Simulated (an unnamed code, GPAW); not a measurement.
# Second-order optical response of CdHClO

Wanted: χ(2) of CdHClO below and across the gap. The cell is first relaxed with the unnamed code.

Main program and level: GPAW 26.7.0; DFT, LDA, plane-wave PAW (GPAW data sets), scalar-relativistic, independent-particle second-harmonic generation.

**1. The starting structure**

The cell holds 4 atoms: 1 Cd, 1 Cl, 1 O and 1 H. Cell: a = 3.665 Å, b = 3.665 Å, c = 30.689 Å, α = 90.0°, β = 90.0°, γ = 60.0°. It derives from CdHClO. One layer cut from layered CdHClO. Vacuum lies along c. The height across the vacuum is the one that the program set for its solve, not the one typed.

Structure file:

```cif
data_structure
_symmetry_space_group_name_H-M 'P 1'
_symmetry_Int_Tables_number 1
_cell_length_a 3.6648
_cell_length_b 3.6648
_cell_length_c 30.6892
_cell_angle_alpha 90.000
_cell_angle_beta 90.000
_cell_angle_gamma 60.000
_cell_volume 356.96
loop_
_atom_site_label
_atom_site_type_symbol
_atom_site_fract_x
_atom_site_fract_y
_atom_site_fract_z
_atom_site_occupancy
Cd1 Cd 0.00000 0.00000 0.31555 1
Cl2 Cl 0.33333 0.33333 0.26068 1
O3 O 0.66667 0.66667 0.34265 1
H4 H 0.66667 0.66667 0.37292 1
```

**2. Relaxation**

Spectra hang on bond lengths, so the cell is first brought to its minimum.

This step: DFT, LDA, plane-wave PAW, default files, scalar-relativistic, relaxation (unnamed code).

File input.yaml:

```yaml
crystal:
  lattice:
    - [3.6648, 0.0, 0.0]
    - [1.8324, 3.1738099, 0.0]
    - [0.0, 0.0, 19.44460935]
  atoms:
    - { symbol: Cd, position: [0.0, 0.0, 0.49803225] }
    - { symbol: Cl, position: [0.33333333, 0.33333333, 0.41142508] }
    - { symbol: O, position: [0.66666667, 0.66666667, 0.54080181] }
    - { symbol: H, position: [0.66666667, 0.66666667, 0.58857492] }
  periodic: [true, true, false]
kpoints:
  mp_grid: { grid: [7, 7, 1] }
scf:
  occupations: { method: fermi_dirac, width: 0.05 }
hamiltonian:
  xc: lda
output:
  forces: true
  stress: true
  write_density: true
  write_potential: true
  elf: true
  volumetric_format: npy
relax:
  f_tol: 0.02
  max_steps: 50
  cell: {}
```

Command:

```console
dft run input.yaml --threads 1 --pin off --max-ram 4096MiB --backend cpu --events-out ev --progress --plain --runs-dir out
```

Numbers of over 12 decimals in the logs are rounded to 6 here.

Output:

```text
[...]
cell:  # Å, volume = 342.2532 Å³
    - [3.588521, 0, 0]
    - [1.794261, 3.107751, 0]
    - [0, 0, 30.689219]
  atoms:
    - { symbol: Cd, position: [6.2259053879122976e-18, 4.915049845154367e-17, 0.310614] }
    - { symbol: Cl, position: [0.333333, 0.333333, 0.261687] }
    - { symbol: O, position: [0.666667, 0.666667, 0.343917] }
    - { symbol: H, position: [0.666667, 0.666667, 0.375582] }
[key lines of the parts left out:]
SCF converged after 7 iterations
Free energy (F): -9734.233677 eV
Fermi energy:    -4.855755 eV
P = ½ c Tr σ = -0.0065 N/m
```

The job ended after 50 s (1 thread of Arm Neoverse V2, shared host; peak memory 0.43 GiB).

With the open boundary the program solves in a cell lengthened to 30.7 Å along the normal; volumes below are of that cell.

Step by step:

```tsv
step	energy less that of the first step (eV)	largest force component (eV/Å)	volume (Å³)
1	0.0000	2.5443	356.96
2	-0.2103	0.7601	348.05
3	-0.2532	0.2518	346.59
4	-0.2582	0.0351	345.26
5	-0.2593	0.0130	343.75
6	-0.2597	0.0085	343.05
7*	-0.2550	0.0070	343.05
8	-0.2554	0.0011	342.25
9*	-0.2550	0.0014	342.25
```

Relaxation steps marked * repeat the geometry before them on a plane-wave basis chosen anew for their cell, so energy and pressure can jump there.

The run keeps the 6 symmetry operations that it works with, so distortions that break them were not tested.

```tsv
cell as run	before	after	change
a (Å)	3.665	3.589	-2.1 %
b (Å)	3.665	3.589	-2.1 %
```

The atoms that moved most (Å, along periodic axes as changes of fractional coordinates times the final cell, across vacuum about the mean position):

```tsv
atom	dx	dy	dz	length
Cd1	0.000	0.000	-0.152	0.152
H4	0.000	0.000	0.082	0.082
O3	0.000	0.000	0.039	0.039
Cl2	0.000	0.000	0.031	0.031
```

Final coordinates:

```cif
data_structure
_symmetry_space_group_name_H-M 'P 1'
_symmetry_Int_Tables_number 1
_cell_length_a 3.5885
_cell_length_b 3.5885
_cell_length_c 30.6892
_cell_angle_alpha 90.000
_cell_angle_beta 90.000
_cell_angle_gamma 60.000
_cell_volume 342.25
loop_
_atom_site_label
_atom_site_type_symbol
_atom_site_fract_x
_atom_site_fract_y
_atom_site_fract_z
_atom_site_occupancy
Cd1 Cd 0.00000 0.00000 0.31061 1
Cl2 Cl 0.33333 0.33333 0.26169 1
O3 O 0.66667 0.66667 0.34392 1
H4 H 0.66667 0.66667 0.37558 1
```

The relaxation ends with a largest force component of 0.0014 eV/Å.

**3. Ground state**

First the ground state: is it a metal or has it a gap?

This step: DFT, LDA, plane-wave PAW (GPAW data sets), scalar-relativistic, ground state (GPAW 26.7.0).

The cell differs from the one that the last finished run ended in (c 30.689 → 19.445 Å).

File gs.py:

```python
from ase import Atoms
from ase.dft.bandgap import bandgap
from gpaw import GPAW, PW, FermiDirac

atoms = Atoms(['Cd', 'Cl', 'O', 'H'],
              cell=[[3.58852149, 0.00000000, 0.00000000],
                    [1.79426075, 3.10775077, 0.00000000],
                    [0.00000000, 0.00000000, 19.44460935]],
              scaled_positions=[[0.00000000, 0.00000000, 0.48734067],
                                [0.33333333, 0.33333333, 0.41012009],
                                [0.66666667, 0.66666667, 0.53990306],
                                [0.66666667, 0.66666667, 0.58987991]],
              pbc=[True, True, False])
atoms.calc = GPAW(mode=PW(500), xc='LDA', kpts={'size': (7, 7, 1), 'gamma': True},
                  occupations=FermiDirac(0.05), maxiter=150, txt='gs.txt')
print('energy (eV)', atoms.get_potential_energy())
print('Fermi level (eV)', atoms.calc.get_fermi_level())
print('valence electrons', atoms.calc.get_number_of_electrons())
print('gap (eV)', bandgap(atoms.calc, output=None)[0])
print('direct gap (eV)', bandgap(atoms.calc, direct=True, output=None)[0])
atoms.calc.write('gs.gpw')
```

Command:

```console
OMP_NUM_THREADS=1 python gs.py
```

Output:

```text
__  _  _
 | _ |_)|_||  |
 |__||  | ||/\| - 26.7.0

Versions:
  Python: 3.12.14
  ASE:    3.29.0
  Numpy:  2.5.5
  Scipy:  1.18.1
  Libxc:  7.0.0

Input parameters:
  mode=PW(ecut=500.0),
  kpts=MonkhorstPack(size=(7, 7, 1), gamma=True),
  maxiter=150,
  occupations=Occupations(name='fermi-dirac', width=0.05, fixmagmom=False),
  xc=XC(name='LDA')

Diagonalizing LCAO Hamiltonian
Converting LCAO to pw mode

[...]
|          6 |        -9.737 |     2.000 |
[...]
|         16 |         2.499 |     0.000 |
|         17 |         3.115 |     0.000 |

Gap: 2.427 eV
Transition (v -> c):
  (s=0, k=0, n=12, [0.00, 0.00, 0.00]) -> (s=0, k=0, n=13, [0.00, 0.00, 0.00])
No difference between direct/indirect transitions
vacuum-level: 2.378  # V

--- standard output ---
energy (eV) -16.939570
Fermi level (eV) -2.724673
valence electrons 26.0
gap (eV) 2.426714
direct gap (eV) 2.426714
[key lines of the parts left out:]
Converged in 10 steps
Free energy:     -16.939570
dipole moment: (-18.505064, -10.683903, 0.296741)  # |e|*Ang
```

Numbers from this step:

| Quantity | Value |
| --- | --- |
| energy | -16.94 eV |
| Fermi energy | -2.725 eV |
| gap on the k-mesh | 2.427 eV |
| direct gap on the mesh | 2.427 eV |
| electrons | 26 |

There is a gap, 2.43 eV on this mesh (points off the mesh can give less).

**4. Momentum matrix elements**

Second-order sums need momentum matrix elements between all pairs of bands on a mesh that isn't folded by the point group.

This step: DFT, LDA, plane-wave PAW (GPAW data sets), scalar-relativistic, bands at fixed density, momentum matrix elements (GPAW 26.7.0).

File nlo.py:

```python
from ase.dft.bandgap import bandgap
from gpaw import GPAW, FermiDirac
from gpaw.nlopt.matrixel import make_nlodata

calc = GPAW('gs.gpw').fixed_density(kpts={'size': (18, 18, 1), 'gamma': True}, nbands=35, convergence={'bands': 29},
                                    occupations=FermiDirac(0.001), symmetry={'point_group': False, 'time_reversal': True}, txt='nlo.txt')
print('gap (eV)', bandgap(calc, output=None)[0])
print('direct gap (eV)', bandgap(calc, direct=True, output=None)[0])
print('top band over the Fermi level (eV)', min(calc.get_eigenvalues(kpt=k)[28] for k in range(len(calc.get_ibz_k_points()))) - calc.get_fermi_level())
calc.write('nlo.gpw', mode='all')
make_nlodata('nlo.gpw', ni=1, nf=29).write('mml.npz')
```

Command:

```console
OMP_NUM_THREADS=1 python nlo.py
```

Output:

```text
Diagonalizing LCAO Hamiltonian
Converting LCAO to pw mode
convergence criteria:
- Maximum integral of absolute [eigenst]ate change: 4e-08 eV^2 / valence electron
maximum number of iterations: 150

SCF iterations
|iter     |      energy | eigst |  dens |
|iter:   1||             | +2.91 |       |
|iter:   2||             | +1.44 |       |
|iter:   3||             | +0.42 |       |
[...]
|iter:  10||             | -6.53 |       |
|iter:  11||             | -7.23 |       |
|iter:  12||             | -7.72c|       |
SCF steps: 12
  __  _  _
 | _ |_)|_||  |
[...]
Python: 3.12.14
  ASE:    3.29.0
  Numpy:  2.5.5
  Scipy:  1.18.1
  Libxc:  7.0.0

Input parameters:
  mode=PW(ecut=500.0),
  convergence={'bands': 29},
  gpts=array([ 20,  20, 105]),
  kpts=MonkhorstPack(size=(18, 18, 1), gamma=True),
  maxiter=150,
  nbands=35,
  occupations=Occupations(name='fermi-dirac', width=0.001, fixmagmom=False),
  parallel={},
  symmetry=Symmetry(point_group=False),
  xc=XC(name='LDA')

--- standard output ---
gap (eV) 2.426714
direct gap (eV) 2.426714
top band over the Fermi level (eV) 11.301596
Calculating momentum matrix elements for spin channel 0.
```

**5. Second-harmonic generation**

χ(2) couples two photons to one and vanishes in a crystal with a centre of inversion.

This step: DFT, LDA, plane-wave PAW (GPAW data sets), scalar-relativistic, independent-particle second-harmonic generation (GPAW 26.7.0).

File shg.py:

```python
import numpy as np
from gpaw.mpi import world
from gpaw.nlopt.basic import NLOData
from gpaw.nlopt.shg import get_shg

nlodata = NLOData.load('mml.npz', comm=world)
w = np.linspace(0.05, 6, 121)
for pol in ['xxy', 'xxz', 'zxx', 'zzz']:
    x = get_shg(nlodata, freqs=w, eta=0.1, pol=pol, eshift=0, gauge='lg', out_name=f'shg_{pol}.npy')
    np.savetxt(f'shg_{pol}.txt', np.c_[w, x[1].real * 1e12, x[1].imag * 1e12], fmt='%.5g', header='eV, Re and Im chi(2) in pm/V')
```

Command:

```console
OMP_NUM_THREADS=1 python shg.py
```

Output:

```text

--- standard output ---
Calculating SHG spectrum (in 1 cores).
Calculation in the lg gauge for element xxy.

Calculating SHG spectrum (in 1 cores).
Calculation in the lg gauge for element xxz.

Calculating SHG spectrum (in 1 cores).
Calculation in the lg gauge for element zxx.

Calculating SHG spectrum (in 1 cores).
Calculation in the lg gauge for element zzz.
```

This step gave:

| Property | Result |
| --- | --- |
| largest chi(2) component at low energy | 9.805 nm pm/V |
| largest chi(2) at a resonance | 137.2 nm pm/V |

|χ(2)(−2ω;ω,ω)| against pump photon energy; values in nm pm/V:

```tsv
pump photon energy (eV)	xxy	xxz	zxx	zzz
0.5	1.19	6.95	7.13	10.3
1.0	2.06	9.39	8.84	12.1
1.5	4.36	14.2	12.9	16.8
2.0	16.1	15.6	14.8	30.6
2.5	14.5	16.7	50.8	63.4
3.0	16.6	16.7	37.2	53.0
3.5	19.6	13.7	35.9	41.9
4.0	21.8	5.50	42.4	58.8
4.5	26.2	12.2	41.9	48.9
5.0	20.4	11.1	24.7	21.7
5.5	6.68	23.1	63.1	10.8
6.0	30.5	10.2	79.2	6.76
```

**6. Velocity gauge**

The velocity gauge, for one component; compare its broadening with the earlier run's before reading heights.

File shg.py:

```python
import numpy as np
from gpaw.mpi import world
from gpaw.nlopt.basic import NLOData
from gpaw.nlopt.shg import get_shg

nlodata = NLOData.load('mml.npz', comm=world)
w = np.linspace(0.05, 6, 121)
for pol in ['xxy']:
    x = get_shg(nlodata, freqs=w, eta=0.05, pol=pol, eshift=0, gauge='vg', out_name=f'shg_{pol}.npy')
    np.savetxt(f'shg_{pol}.txt', np.c_[w, x[1].real * 1e12, x[1].imag * 1e12], fmt='%.5g', header='eV, Re and Im chi(2) in pm/V')
```

Command:

```console
OMP_NUM_THREADS=1 python shg.py
```

Output:

```text

--- standard output ---
Calculating SHG spectrum (in 1 cores).
Calculation in the vg gauge for element xxy.
```

Read-outs, printed or worked out from the files:

```
largest chi(2) component at low energy : 1.018 nm pm/V
largest chi(2) at a resonance          : 66.33 nm pm/V
```

|χ(2)(−2ω;ω,ω)|, xxy against pump photon energy:

```tsv
pump photon energy (eV)	|χ(2)(−2ω;ω,ω)|, xxy (nm pm/V)
0.2	1.04
0.4	1.13
0.6	1.29
0.8	1.57
1.0	2.09
1.2	3.27
1.4	4.02
1.6	5.27
1.8	15.1
2.0	19.1
2.2	18.8
2.4	17.1
2.6	15.2
2.8	15.8
3.0	18.4
3.2	12.5
3.4	20.9
3.6	17.8
3.8	24.1
4.0	23.6
4.2	28.5
4.4	44.6
4.6	26.5
4.8	22.5
5.0	32.2
5.2	5.74
5.4	5.76
5.6	19.1
5.8	25.8
6.0	66.3
```

The low-energy χ(2) xxy goes from 1.01 to 1.02 nm pm/V.

**7. Summary of results**

* largest chi(2) component at low energy (second-harmonic generation, zzz): 9.81 nm pm/V
* largest chi(2) component at low energy (velocity gauge, xxy): 1.02 nm pm/V

**Reading.** χ(2) at low energy, read on the largest component that both runs hold, changes by under 1 % in “velocity gauge”. The largest component at low energy is 9.81 nm pm/V; the highest resonance of the components run reaches 137 nm pm/V on the program's fine grid, a height that hangs on mesh and broadening. The velocity gauge needs far more bands than the length gauge, so a difference between the two shows the truncation of the band sum. Heights and fine structure depend on the k-mesh and the broadening typed. These are independent-particle sums without local fields or excitons, and a gap that is too small makes χ(2) too large. The scripts print values over the cell's volume; the tables give them times the cell height, 1.94 nm. Besides steps told in other documents, this task had 1 run with a known fault of program or setting; those not told in a step above aren't shown.

[Machine, clock and banner lines and Python warnings are left out of the logs.]

[Logs are printed without paths, hosts, clocks, repeated set-up lines and the standing remarks that a program may print on its own settings, such as how far it seeks lower states.]

[Hosts, paths, dates, database ids (printed as entryN), source tags and the programs' standing remarks are cut or masked in the printed files.]
